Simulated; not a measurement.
# Muon sites in BaF2

Aim: the sites at which an implanted muon comes to rest in BaF2, and what a muon-spin experiment would see there. The muon is a hydrogen atom in the runs.

Method: DFT, PBE, plane-wave PAW, PAW set soft_2, spin-polarised where the cell is neutral, scalar-relativistic.

**1. Set-up**

The cell holds 25 atoms: 8 Ba, 16 F and 1 H. Cell: a = 6.714 Å, b = 7.979 Å, c = 8.105 Å, α = 90.0°, β = 90.0°, γ = 90.0°. It derives from BaF2. Nearest the centre at fractional (0.057, 0.655, 0.379): H25 at 0.00 Å, F24 at 2.01 Å, F23 at 2.07 Å, Ba1 at 2.09 Å, F17 at 2.13 Å, Ba7 at 2.23 Å, F13 at 2.58 Å, F19 at 2.66 Å. The cell carries charge +1.

**2. Start at (0.057, 0.655, 0.379), cell charge +1**

The muon is put into a void, 2.01 Å from the nearest atom. The cell has one electron fewer, as for a bare positive muon.

The input, input.yaml:

```yaml
crystal:
  lattice:
    - [6.71352662, 0.0, 0.0]
    - [0.0, 0.0, -7.97851119]
    - [0.0, 8.10521782, 0.0]
  atoms:
    - { symbol: Ba, position: [0.74916096, 0.61679059, 0.375] }
    - { symbol: Ba, position: [0.74916096, 0.61679059, 0.875] }
    - { symbol: Ba, position: [0.75083904, 0.11679059, 0.125] }
    - { symbol: Ba, position: [0.75083904, 0.11679059, 0.625] }
    - { symbol: Ba, position: [0.25083904, 0.38320941, 0.125] }
    - { symbol: Ba, position: [0.25083904, 0.38320941, 0.625] }
    - { symbol: Ba, position: [0.24916096, 0.88320941, 0.375] }
    - { symbol: Ba, position: [0.24916096, 0.88320941, 0.875] }
    - { symbol: F, position: [0.53040826, 0.82958607, 0.125] }
    - { symbol: F, position: [0.53040826, 0.82958607, 0.625] }
    - { symbol: F, position: [0.14232027, 0.0693078, 0.125] }
    - { symbol: F, position: [0.14232027, 0.0693078, 0.625] }
    - { symbol: F, position: [0.85767973, 0.9306922, 0.375] }
    - { symbol: F, position: [0.85767973, 0.9306922, 0.875] }
    - { symbol: F, position: [0.46959174, 0.17041393, 0.375] }
    - { symbol: F, position: [0.46959174, 0.17041393, 0.875] }
    - { symbol: F, position: [0.35767973, 0.5693078, 0.375] }
    - { symbol: F, position: [0.35767973, 0.5693078, 0.875] }
    - { symbol: F, position: [0.96959174, 0.32958607, 0.375] }
    - { symbol: F, position: [0.96959174, 0.32958607, 0.875] }
    - { symbol: F, position: [0.64232027, 0.4306922, 0.125] }
    - { symbol: F, position: [0.64232027, 0.4306922, 0.625] }
    - { symbol: F, position: [0.03040826, 0.67041393, 0.125] }
    - { symbol: F, position: [0.03040826, 0.67041393, 0.625] }
    - { symbol: H, position: [0.05745, 0.65468, 0.3787] }
total_charge: 1
kpoints:
  mp_grid: { grid: [2, 2, 2] }
scf:
  lower_state_search: "off"
  occupations: { method: fermi_dirac, width: 0.02 }
hamiltonian:
  xc: pbe
output:
  efg: { contact_densities: true, quadrupole_moments_barn: { Ba: 0.236 } }
  forces: true
# [... lines on directions and stored grids left out ...]
relax:
  f_tol: 0.03
  max_steps: 35
```

The run is started by

```console
dft run input.yaml --threads 2 --pin off --max-ram 5120MiB --backend cpu --events-out ev --progress --plain --runs-dir out
```

Numbers of over 12 decimals in the logs are rounded to 6 here.

Log:

```text
Ba: output.efg is read without spin–orbit coupling, which moves field gradients at and beside such atoms by some per cent and up to a factor of two; PAW files take it under magnetization.noncollinear and magnetization.spin_orbit
Engine: dft, aarch64-unknown-linux-gnu
Pseudopotentials: kind: paw
Pseudopotential: Ba, paw, valence charge 10, recommended cutoff 420 eV (normal), Ba.paw
Pseudopotential: F, paw, valence charge 7, recommended cutoff 420 eV (normal), F.paw
Pseudopotential: H, paw, valence charge 1, recommended cutoff 420 eV (normal), H.paw
Functional definition: PBE
  parameter kappa = 0.804
  parameter beta = 0.066725
  exchange = pbe_x(kappa = kappa, mu = beta*pi^2/3)
  correlation = pbe_c(beta = beta)
Crystal: 25 atoms, lattice volume = 434.147 Å³
Basis set: ecut = 420 eV, 8463 PW (Γ), exchange–correlation on 90×108×120 points (8 copies of the dense FFT grid, shifted against one another)
Bands: 121, of which v1, the nominal top of the filled ones, is band 96 counted from 1 (95 counted from 0)
Symmetry: 1 space group operations
Space group: P1 (ITA 1), of the structure as read, at distance tolerance 7.6e-5 Å
k-points: 8
Non-local potential: Ba, projectors of the file, l = 0: 3, l = 1: 2, l = 2: 2, l = 3: 2
Non-local potential: F, projectors of the file, l = 0: 2, l = 1: 2, l = 2: 1
Non-local potential: H, projectors of the file, l = 0: 2, l = 1: 1
PAW form: soft (Blöchl's): semilocal exchange-correlation on the pseudo side does not see the compensation charge
PAW one-centre angular grid: Ba, 194 points (default); XC on 64 Gauss nodes
PAW one-centre angular grid: F, 110 points (default); XC on 64 Gauss nodes
PAW one-centre angular grid: H, 110 points (default); XC on 64 Gauss nodes
Initial density: superposition of atomic densities (neutral atoms scaled as one to the charged cell's electrons: chi_scale 0, normalization atom), corrected by the library's trained network
Initial wavefunctions: pseudopotential atomic-orbital guess
Functional: x = pbe(κ = 0.804, μ = 0.219515), c = pbe(β = 0.066725)
SCF iter   1: F=—  HF=-60598.710797 eV  |F-HF|=—  |Δ(HF+E_count)|=         —  Δρ=3.20e-2  dr2=7.46e0  ethr=1.77e-3  ⟨swp⟩=7.1  Hψ=4537  notcnv=0  defer=72
preconditioner: auto → Resta (q_TF=auto, 2.381 Å⁻¹)  ε∞=3.2  [insulator: Δε(μ)=3.758 eV  Ē_g=16.510 eV  σ=0.020 eV  W_gap=1.00  n_scr=88 (ndim 8)  ℏωp=24.7 eV  f_vac=0.029  D(μ)=0.00/eV (n_scr^D=0)  ε∞_Penn≈3.2]
SCF iter   2: F=—  HF=-60596.619498 eV  |F-HF|=—  |Δ(HF+E_count)|=    2.09e0  Δρ=1.44e-2  dr2=1.24e0  ethr=1.77e-3  ⟨swp⟩=3.2  Hψ=2026  notcnv=0  defer=150
SCF iter   3: F=—  HF=-60596.246564 eV  |F-HF|=—  |Δ(HF+E_count)|=   3.73e-1  Δρ=7.85e-3  dr2=2.19e-1  ethr=6.46e-4  ⟨swp⟩=3.9  Hψ=1934  notcnv=0  defer=154
[...]
Fermi energy:    7.913236 eV
[...]
--- Forces (eV/Å), atoms counted from 1 ---
  atom   1  Ba     0.00809222     0.01490749     0.00765007
  atom   2  Ba     0.00616574    -0.00873262     0.00894965
  atom   3  Ba     0.00621357     0.01503132    -0.00687679
  atom   4  Ba     0.00283086    -0.01668800    -0.00804264
  atom   5  Ba    -0.00769395     0.01362534    -0.00024578
  atom   6  Ba    -0.00425547    -0.01822393    -0.01730377
  atom   7  Ba    -0.00283333     0.00706851     0.00601447
  atom   8  Ba    -0.00466967    -0.00946773     0.00241634
[...]
atom  22  F     -0.00453491     0.00683438     0.00260965
  atom  23  F      0.00439183    -0.00919854    -0.00255971
  atom  24  F      0.00148265    -0.00267718     0.00222870
  atom  25  H     -0.01912097     0.01907526    -0.00699530
  max |Σ_I F_I| component: 5.57e-5 eV/Å
--- PAW observables at the nuclei: V_zz in 10²¹ V/m², potentials from the cell's mean, atoms counted from 1 ---
[...]
atom  24  F  V_zz =   +12.581696   η = 0.0409   by run symmetry: allowed
            electrostatic potential = -738.876888 V   contact ρ = 3127.179971 e/Å³
  atom  25  H  V_zz =    +0.844595   η = 0.4552   by run symmetry: allowed
            electrostatic potential = -38.834674 V   contact ρ = 2.209203 e/Å³
--- Band table (eV; the first three rows and the last of 8) ---
  k-point 0: bands = [... 92 lower, 4.2954, 4.3730, 4.4157, 4.4820, 11.3346, 11.5432, 12.2107, 12.3890, ... 21 higher]
  k-point 1: bands = [... 92 lower, 4.2666, 4.2881, 4.3458, 4.4464, 11.9757, 12.1997, 12.3058, 12.3489, ... 21 higher]
  k-point 2: bands = [... 92 lower, 4.2693, 4.2853, 4.3449, 4.3849, 11.9050, 12.0249, 12.1233, 12.3139, ... 21 higher]
  k-point 7: bands = [... 92 lower, 4.3241, 4.3410, 4.3524, 4.4120, 12.2472, 12.4766, 12.5157, 12.6310, ... 21 higher]
--- Relaxed structure (11 steps of the walk, 11 accepted, 0 SCFs on fresh bases) ---
  F+E_penalty+E_count = -60601.15409799 eV   max|allowed force component| = 1.912e-2 eV/Å
  atoms:
    - { symbol: Ba, position: [0.733171, 0.621144, 0.371190] }
    - { symbol: Ba, position: [0.737774, 0.610009, 0.880889] }
    - { symbol: Ba, position: [0.745808, 0.115004, 0.107066] }
    - { symbol: Ba, position: [0.752350, 0.114304, 0.611669] }
    - { symbol: Ba, position: [0.233197, 0.395587, 0.133344] }
    - { symbol: Ba, position: [0.263901, 0.347988, 0.646739] }
    - { symbol: Ba, position: [0.249265, 0.918525, 0.351159] }
    - { symbol: Ba, position: [0.250883, 0.879436, 0.867826] }
    - { symbol: F, position: [0.522040, 0.827428, 0.122102] }
    - { symbol: F, position: [0.524418, 0.836297, 0.603456] }
    - { symbol: F, position: [0.137613, 0.083928, 0.101859] }
    - { symbol: F, position: [0.134508, 0.053480, 0.620294] }
    - { symbol: F, position: [0.856313, 0.933049, 0.359699] }
    - { symbol: F, position: [0.856374, 0.918402, 0.861016] }
    - { symbol: F, position: [0.461621, 0.186808, 0.372850] }
    - { symbol: F, position: [0.474844, 0.159646, 0.859681] }
[...]
- { symbol: F, position: [0.624767, 0.431404, 0.130127] }
    - { symbol: F, position: [0.642132, 0.435142, 0.622588] }
    - { symbol: F, position: [0.016884, 0.669202, 0.126191] }
    - { symbol: F, position: [0.063261, 0.666148, 0.588979] }
    - { symbol: H, position: [0.179207, 0.628686, 0.501340] }
[key lines of the parts left out:]
SCF converged after 7 iterations
Free energy (F): -60601.154098 eV
```

Wall time 2.9 min (2 threads of Arm Neoverse V1, shared host); peak memory 1.1 GiB.

Step by step:

```tsv
step	energy less that of the first step (eV)	largest force component (eV/Å)
1	0.0000	2.2610
2	-1.4234	1.7452
3	-2.4604	1.8243
4	-3.4685	1.5586
5	-4.1558	1.2112
6	-4.5133	0.8432
7	-4.7749	0.3620
8	-4.8779	0.4511
9	-4.9489	0.1342
10	-4.9634	0.0617
11	-4.9672	0.0191
```

The atoms that moved most (Å):

```tsv
atom	dx	dy	dz	length
H25	0.817	0.994	0.207	1.304
F17	-0.335	0.255	-0.138	0.443
F24	0.221	-0.292	0.034	0.367
Ba6	0.088	0.176	0.281	0.343
Ba7	0.001	-0.193	-0.282	0.342
F11	-0.032	-0.188	-0.117	0.223
F10	-0.040	-0.175	-0.054	0.187
Ba5	-0.118	0.068	-0.099	0.168
```

The relaxed structure:

```xyz
25
Lattice="6.7135 0.0000 0.0000 0.0000 0.0000 -7.9785 0.0000 8.1052 0.0000" Properties=species:S:1:pos:R:3 pbc="T T T"
Ba    4.9222    3.0086   -4.9558
Ba    4.9531    7.1398   -4.8670
Ba    5.0070    0.8678   -0.9176
Ba    5.0509    4.9577   -0.9120
Ba    1.5656    1.0808   -3.1562
Ba    1.7717    5.2420   -2.7764
Ba    1.6734    2.8462   -7.3285
Ba    1.6843    7.0339   -7.0166
F     3.5047    0.9897   -6.6016
F     3.5207    4.8911   -6.6724
F     0.9239    0.8256   -0.6696
F     0.9030    5.0276   -0.4267
F     5.7489    2.9154   -7.4443
F     5.7493    6.9787   -7.3275
F     3.0991    3.0220   -1.4904
F     3.1879    6.9679   -1.2737
F     2.0662    3.2942   -4.6804
F     2.3373    7.0770   -4.5122
F     6.5498    3.1147   -2.6747
F     6.4825    7.0903   -2.6780
F     4.1944    1.0547   -3.4420
F     4.3110    5.0462   -3.4718
F     0.1134    1.0228   -5.3392
F     0.4247    4.7738   -5.3149
H     1.2031    4.0635   -5.0160
```

Nearest to the muon at the end: F 1.10 Å, F 1.20 Å, Ba 2.59 Å, Ba 2.66 Å, F 2.87 Å, F 2.97 Å. The second moment of the nuclear dipoles gives a zero-field width Δ of 1.531 μs⁻¹; so close to fluorine the signal oscillates rather than decays.

With ¹⁹F at 1.10 Å and ¹⁹F at 1.20 Å as the nearest spin-1/2 nuclei, the zero-field signal is simulated from their dipoles alone.

Zero field, powder, muon with the nuclei of the cluster table alone, static positions. Table of muon polarisation, P(t) by time:

time (μs), muon polarisation, P(t) and a bar:
```
      0.0       1.00 ##############################
      0.5       0.54 ###############
      1.0       0.13 ##
      1.5       0.49 ##############
      2.0       0.64 ##################
      2.5       0.32 ########
      3.0       0.35 #########
      3.5       0.48 #############
      4.0       0.22 #####
      4.5       0.28 #######
      5.0       0.73 #####################
      5.5       0.53 ###############
      6.0       0.06 
      6.5       0.40 ###########
      7.0       0.84 #########################
      7.5       0.44 ############
      8.0       0.13 ##
      8.5       0.45 #############
      9.0       0.53 ###############
      9.5       0.31 ########
     10.0       0.47 #############
     10.5       0.54 ###############
     11.0       0.20 ####
     11.5       0.37 ##########
     12.0       0.94 ############################
     12.5       0.71 #####################
     13.0       0.14 ##
     13.5       0.39 ##########
     14.0       0.76 ######################
     14.5       0.44 ############
     15.0       0.22 #####
```

The relaxation ends 199 meV an atom lower, with a largest force component of 0.019 eV/Å.

**3. Start at (0.057, 0.655, 0.379), neutral cell**

The muon is put into a void, 2.01 Å from the nearest atom. The cell keeps the electron, as for muonium.

Changes to input.yaml since step 2:

```diff
@@ -30,4 +30,5 @@
     - { symbol: F, position: [0.03040826, 0.67041393, 0.625] }
-    - { symbol: H, position: [0.05745, 0.65468, 0.3787] }
-total_charge: 1
+    - { symbol: H, position: [0.05745, 0.65468, 0.3787], spin: 0.8 }
+magnetization:
+  spin_polarized: true
 kpoints:
```

Log:

```text
[...]
Crystal: 25 atoms, lattice volume = 434.147 Å³
Basis set: ecut = 420 eV, 8463 PW (Γ), exchange–correlation on 90×108×120 points (8 copies of the dense FFT grid, shifted against one another)
Bands: 122, of which v1, the nominal top of the filled ones, is band 97 counted from 1 (96 counted from 0)
Symmetry: 1 space group operations
[...]
k-points: 8
[...]
Starting moments: Σ|m| = 0.8 μB on 1 of 25 sites
[...]
SCF iter   1: F=—  HF=-60616.263827 eV  |F-HF|=—  |Δ(HF+E_count)|=         —  Δρ=8.35e-2 (↑7.85e-2 ↓8.35e-2)  dr2=1.04e2  dr2_m=1.66e-1  M=1.000 μB ∫|m|=1.019 μB  β_m=0.30  ethr=3.10e-3  ⟨swp⟩=9.0  Hψ=10323  notcnv=0  defer=85
[...]
spin=Collinear: Resta preconditioning applied to the charge; magnetization (m = ρ↑ − ρ↓) channel mixes plain (no charge-response kernel on spin).
[...]
- { symbol: Ba, position: [0.748547, 0.118092, 0.624549] }
    - { symbol: Ba, position: [0.248611, 0.386126, 0.121290] }
    - { symbol: Ba, position: [0.248701, 0.386108, 0.629055] }
    - { symbol: Ba, position: [0.250351, 0.895781, 0.375128] }
    - { symbol: Ba, position: [0.244624, 0.885154, 0.875118] }
    - { symbol: F, position: [0.523949, 0.837447, 0.128323] }
    - { symbol: F, position: [0.523940, 0.837475, 0.621938] }
    - { symbol: F, position: [0.139890, 0.073592, 0.123729] }
    - { symbol: F, position: [0.139863, 0.073617, 0.626520] }
    - { symbol: F, position: [0.858061, 0.930732, 0.375127] }
    - { symbol: F, position: [0.851695, 0.934846, 0.875137] }
    - { symbol: F, position: [0.468851, 0.172564, 0.375127] }
    - { symbol: F, position: [0.466543, 0.172330, 0.875083] }
[...]
- { symbol: F, position: [0.639966, 0.432248, 0.125188] }
    - { symbol: F, position: [0.640049, 0.432297, 0.625034] }
    - { symbol: F, position: [0.027709, 0.671592, 0.109158] }
    - { symbol: F, position: [0.027815, 0.671664, 0.641286] }
    - { symbol: H, position: [0.105154, 0.588062, 0.375487] }
[key lines of the parts left out:]
SCF converged after 7 iterations
Magnetization: 1.0000 μB (97.0000 up, 96.0000 down)
Free energy (F): -60591.215360 eV
Fermi energy:    7.626231 eV
```

Elapsed: 3.2 min, on 2 threads; peak memory 1.3 GiB; 6.3 min of CPU time.

Step by step:

```tsv
step	energy less that of the first step (eV)	largest force component (eV/Å)
1	0.0000	1.5165
2	-0.2259	0.9521
3	-0.3762	0.2391
4	-0.4198	0.0992
5	-0.4285	0.0375
6	-0.4296	0.0064
```

The atoms that moved most (Å):

```tsv
atom	dx	dy	dz	length
H25	0.320	-0.026	0.532	0.621
F24	-0.017	0.132	-0.010	0.134
F23	-0.018	-0.128	-0.009	0.130
Ba7	0.008	0.001	-0.100	0.101
F9	-0.043	0.027	-0.063	0.081
F17	0.080	0.001	-0.009	0.081
F10	-0.043	-0.025	-0.063	0.080
F19	-0.042	0.001	0.049	0.064
```

Final coordinates:

```cif
data_structure
_symmetry_space_group_name_H-M 'P 1'
_symmetry_Int_Tables_number 1
_cell_length_a 6.7135
_cell_length_b 7.9785
_cell_length_c 8.1052
_cell_angle_alpha 90.000
_cell_angle_beta 90.000
_cell_angle_gamma 90.000
_cell_volume 434.15
loop_
_atom_site_label
_atom_site_type_symbol
_atom_site_fract_x
_atom_site_fract_y
_atom_site_fract_z
_atom_site_occupancy
Ba1 Ba 0.74318 0.61950 0.37507 1
Ba2 Ba 0.74788 0.61779 0.87513 1
Ba3 Ba 0.74854 0.11809 0.12570 1
Ba4 Ba 0.74855 0.11809 0.62455 1
Ba5 Ba 0.24861 0.38613 0.12129 1
Ba6 Ba 0.24870 0.38611 0.62906 1
Ba7 Ba 0.25035 0.89578 0.37513 1
Ba8 Ba 0.24462 0.88515 0.87512 1
F9 F 0.52395 0.83745 0.12832 1
F10 F 0.52394 0.83748 0.62194 1
F11 F 0.13989 0.07359 0.12373 1
F12 F 0.13986 0.07362 0.62652 1
F13 F 0.85806 0.93073 0.37513 1
F14 F 0.85169 0.93485 0.87514 1
F15 F 0.46885 0.17256 0.37513 1
F16 F 0.46654 0.17233 0.87508 1
F17 F 0.36965 0.57041 0.37513 1
F18 F 0.35947 0.57170 0.87517 1
F19 F 0.96332 0.32346 0.37508 1
F20 F 0.97109 0.33401 0.87514 1
F21 F 0.63997 0.43225 0.12519 1
F22 F 0.64005 0.43230 0.62503 1
F23 F 0.02771 0.67159 0.10916 1
F24 F 0.02781 0.67166 0.64129 1
H25 H 0.10515 0.58806 0.37549 1
```

Nearest to the muon at the end: F 1.78 Å, F 2.31 Å, F 2.32 Å, F 2.32 Å, Ba 2.44 Å, Ba 2.64 Å. The cell keeps 1.00 μB; muon coupling A_iso 4153 MHz.

**4. Start at (0.694, 0.880, 0.250), cell charge +1**

The muon is put 1.55 Å from its nearest atom, a rough guess at a bonding site. The cell has one electron fewer, as for a bare positive muon.

Changes to input.yaml since step 3:

```diff
@@ -30,5 +30,4 @@
     - { symbol: F, position: [0.03040826, 0.67041393, 0.625] }
-    - { symbol: H, position: [0.05745, 0.65468, 0.3787], spin: 0.8 }
-magnetization:
-  spin_polarized: true
+    - { symbol: H, position: [0.69404, 0.88014, 0.25] }
+total_charge: 1
 kpoints:
@@ -43,3 +42,2 @@
   forces: true
-# [... lines on directions and stored grids left out ...]
 relax:
```

Log:

```text
[...]
Crystal: 25 atoms, lattice volume = 434.147 Å³
Basis set: ecut = 420 eV, 8463 PW (Γ), exchange–correlation on 90×108×120 points (8 copies of the dense FFT grid, shifted against one another)
Bands: 121, of which v1, the nominal top of the filled ones, is band 96 counted from 1 (95 counted from 0)
Symmetry: 1 space group operations
[...]
k-points: 8
[...]
SCF iter   1: F=—  HF=-60598.993296 eV  |F-HF|=—  |Δ(HF+E_count)|=         —  Δρ=2.12e-2  dr2=2.45e0  ethr=1.77e-3  ⟨swp⟩=7.0  Hψ=4503  notcnv=0  defer=82
[...]
SCF iter   7: F=-60598.142661 eV  HF=-60598.142664 eV  |F-HF|=2.70e-6  |Δ(HF+E_count)|=   5.67e-5  Δρ=5.68e-5  dr2=1.05e-5  ethr=1.17e-8  ⟨swp⟩=3.1  Hψ=3532  notcnv=0
SCF 1 converged in 7 iterations: F = -60598.142661 eV  dr2 = 1.05e-5
[...]
- { symbol: Ba, position: [0.769158, 0.153034, 0.098713] }
    - { symbol: Ba, position: [0.738461, 0.105565, 0.611845] }
    - { symbol: Ba, position: [0.258243, 0.387416, 0.133672] }
    - { symbol: Ba, position: [0.251753, 0.386259, 0.637840] }
    - { symbol: Ba, position: [0.238373, 0.880623, 0.374396] }
    - { symbol: Ba, position: [0.243485, 0.891532, 0.864812] }
    - { symbol: F, position: [0.568067, 0.834822, 0.154708] }
    - { symbol: F, position: [0.522070, 0.832300, 0.619347] }
    - { symbol: F, position: [0.147486, 0.066609, 0.122829] }
    - { symbol: F, position: [0.129843, 0.070186, 0.615436] }
    - { symbol: F, position: [0.812055, 0.914373, 0.338184] }
    - { symbol: F, position: [0.853446, 0.935711, 0.872206] }
    - { symbol: F, position: [0.480587, 0.166819, 0.361537] }
    - { symbol: F, position: [0.471438, 0.165670, 0.870506] }
[...]
- { symbol: F, position: [0.640461, 0.447971, 0.124787] }
    - { symbol: F, position: [0.643491, 0.417372, 0.643299] }
    - { symbol: F, position: [0.030090, 0.665506, 0.141667] }
    - { symbol: F, position: [0.027753, 0.674235, 0.623049] }
    - { symbol: H, position: [0.683635, 0.871495, 0.242098] }
[key lines of the parts left out:]
SCF converged after 7 iterations
Free energy (F): -60601.154044 eV
Fermi energy:    7.911049 eV
```

The job ended after 2.1 min (2 threads; peak memory 1 GiB).

Relaxation path:

```tsv
step	energy less that of the first step (eV)	largest force component (eV/Å)
1	0.0000	2.6864
2	-1.7252	2.3134
3	-2.7197	1.1036
4	-2.8287	1.8281
5	-3.0045	0.0946
6	-3.0089	0.0467
7	-3.0114	0.0199
```

The atoms that moved most (Å):

```tsv
atom	dx	dy	dz	length
F13	-0.306	-0.298	0.130	0.447
Ba3	0.123	-0.213	-0.289	0.380
F9	0.253	0.241	-0.042	0.352
Ba1	0.040	0.154	0.271	0.314
F22	0.008	0.148	0.106	0.183
Ba4	-0.083	-0.107	0.090	0.162
F20	0.073	0.088	-0.097	0.150
F23	-0.002	0.135	0.039	0.141
```

Nearest to the muon at the end: F 1.09 Å, F 1.21 Å, Ba 2.59 Å, Ba 2.65 Å, F 2.89 Å, F 2.96 Å. The second moment of the nuclear dipoles gives a zero-field width Δ of 1.534 μs⁻¹; so close to fluorine the signal oscillates rather than decays.

(Part 1 of 2 ends here.)

[Logs are printed without paths, hosts, clocks, repeated set-up lines and the standing remarks that a program may print on its own settings, such as how far it seeks lower states.]

[Hosts, paths, dates, database ids (printed as entryN), source tags and the programs' standing remarks are cut or masked in the printed files.]
